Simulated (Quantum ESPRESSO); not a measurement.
# MnAs: energy over the lowest against total spin moment, fitted and tested on a withheld row

The database entry behind the starting cell differs from later determinations by our own check (0.1 to 0.3 % short, probably kX units), so it need not match the best structure at ambient conditions.

System: MnAs, 2 Mn and 2 As in the cell, space group P6_3/mmc. Cell as run: a = 3.710, b = 3.710, c = 5.691 Å, angles 90.0, 90.0, 120.0°, 4 atoms. From the study “Fixed-spin-moment curve of MnAs”.

Method: PBEsol; plane waves with GBRV 1.5 PBEsol potentials (Quantum ESPRESSO 7.5). Settings shared by all rows: cutoff 544.23 eV, 8×8×8 k-mesh, fermi-dirac occupations, smearing width 0.05 eV. All runs start parallel; opposed orders may lie lower.

Computed values, one withheld:

```csv
total spin moment (μB a cell),energy over the lowest (meV a cell)
0,1568
1.402,1376
2.805,927
4.207,428
5.61,53
6.233,0
7.012,?
8.415,916
```

Q: Choose a law, fit it, and give the withheld energy over the lowest (total spin moment = 7.012 μB a cell).

**Law.** Time reversal makes the energy at fixed moment even in the moment, so it is expanded as a Landau series in M². In symbols, E = c0 + c2 M² + c4 M⁴ + c6 M⁶, with energy over the lowest in meV a cell.

**Fit.** Least squares on 7 rows gives c0 = 1551.89, c2 = -87.49, c4 = 1.3782 and c6 = -0.0038075.

```csv
total spin moment (μB a cell),computed,fit,computed − fit
0,1568,1551.9,16.1
1.402,1376,1385.2,-9.2
2.805,927,947.0,-20.0
4.207,428,414.0,14.0
5.61,53,44.8,8.2
6.233,0,9.8,-9.8
8.415,916,915.4,0.6
```

The fit has a minimum at M = 6.13 μB a cell. Its quadratic term is negative, which makes M = 0 a maximum of the fitted curve.

**Prediction.** At total spin moment = 7.012 μB a cell the law predicts 129.4 meV a cell. The computed value is 83 meV a cell, 46.4 below the prediction. The row lies between fitted rows, so this is an interpolation. The miss is 3.7 times the rms residual of the fit, 12.5.

So the prediction fails: the law follows the fitted rows but not this one.

Wall times in the study that this comes from, which may hold more runs than are used here (Quantum ESPRESSO's pw.x, SCF, PBEsol, spin-polarised, MnAs, 4 atoms, k-mesh 8×8×8, cutoff 544.2 eV): 8 runs, 30 to 37 s each, on 2 MPI ranks of AMD EPYC 9R45 (Zen 5), shared host.

[Logs and program files are shortened in this print: banners, set-up blocks, solver, clock and traceback lines can be left out without a mark of their own.]

[Logs are printed without paths, hosts, clocks, repeated set-up lines and the standing remarks that a program may print on its own settings, such as how far it seeks lower states.]

[Hosts, paths, dates, database ids (printed as entryN), source tags and the programs' standing remarks are cut or masked in the printed files.]

[Where a cell is said to come from a database of computed structures, the database is the Materials Project.]
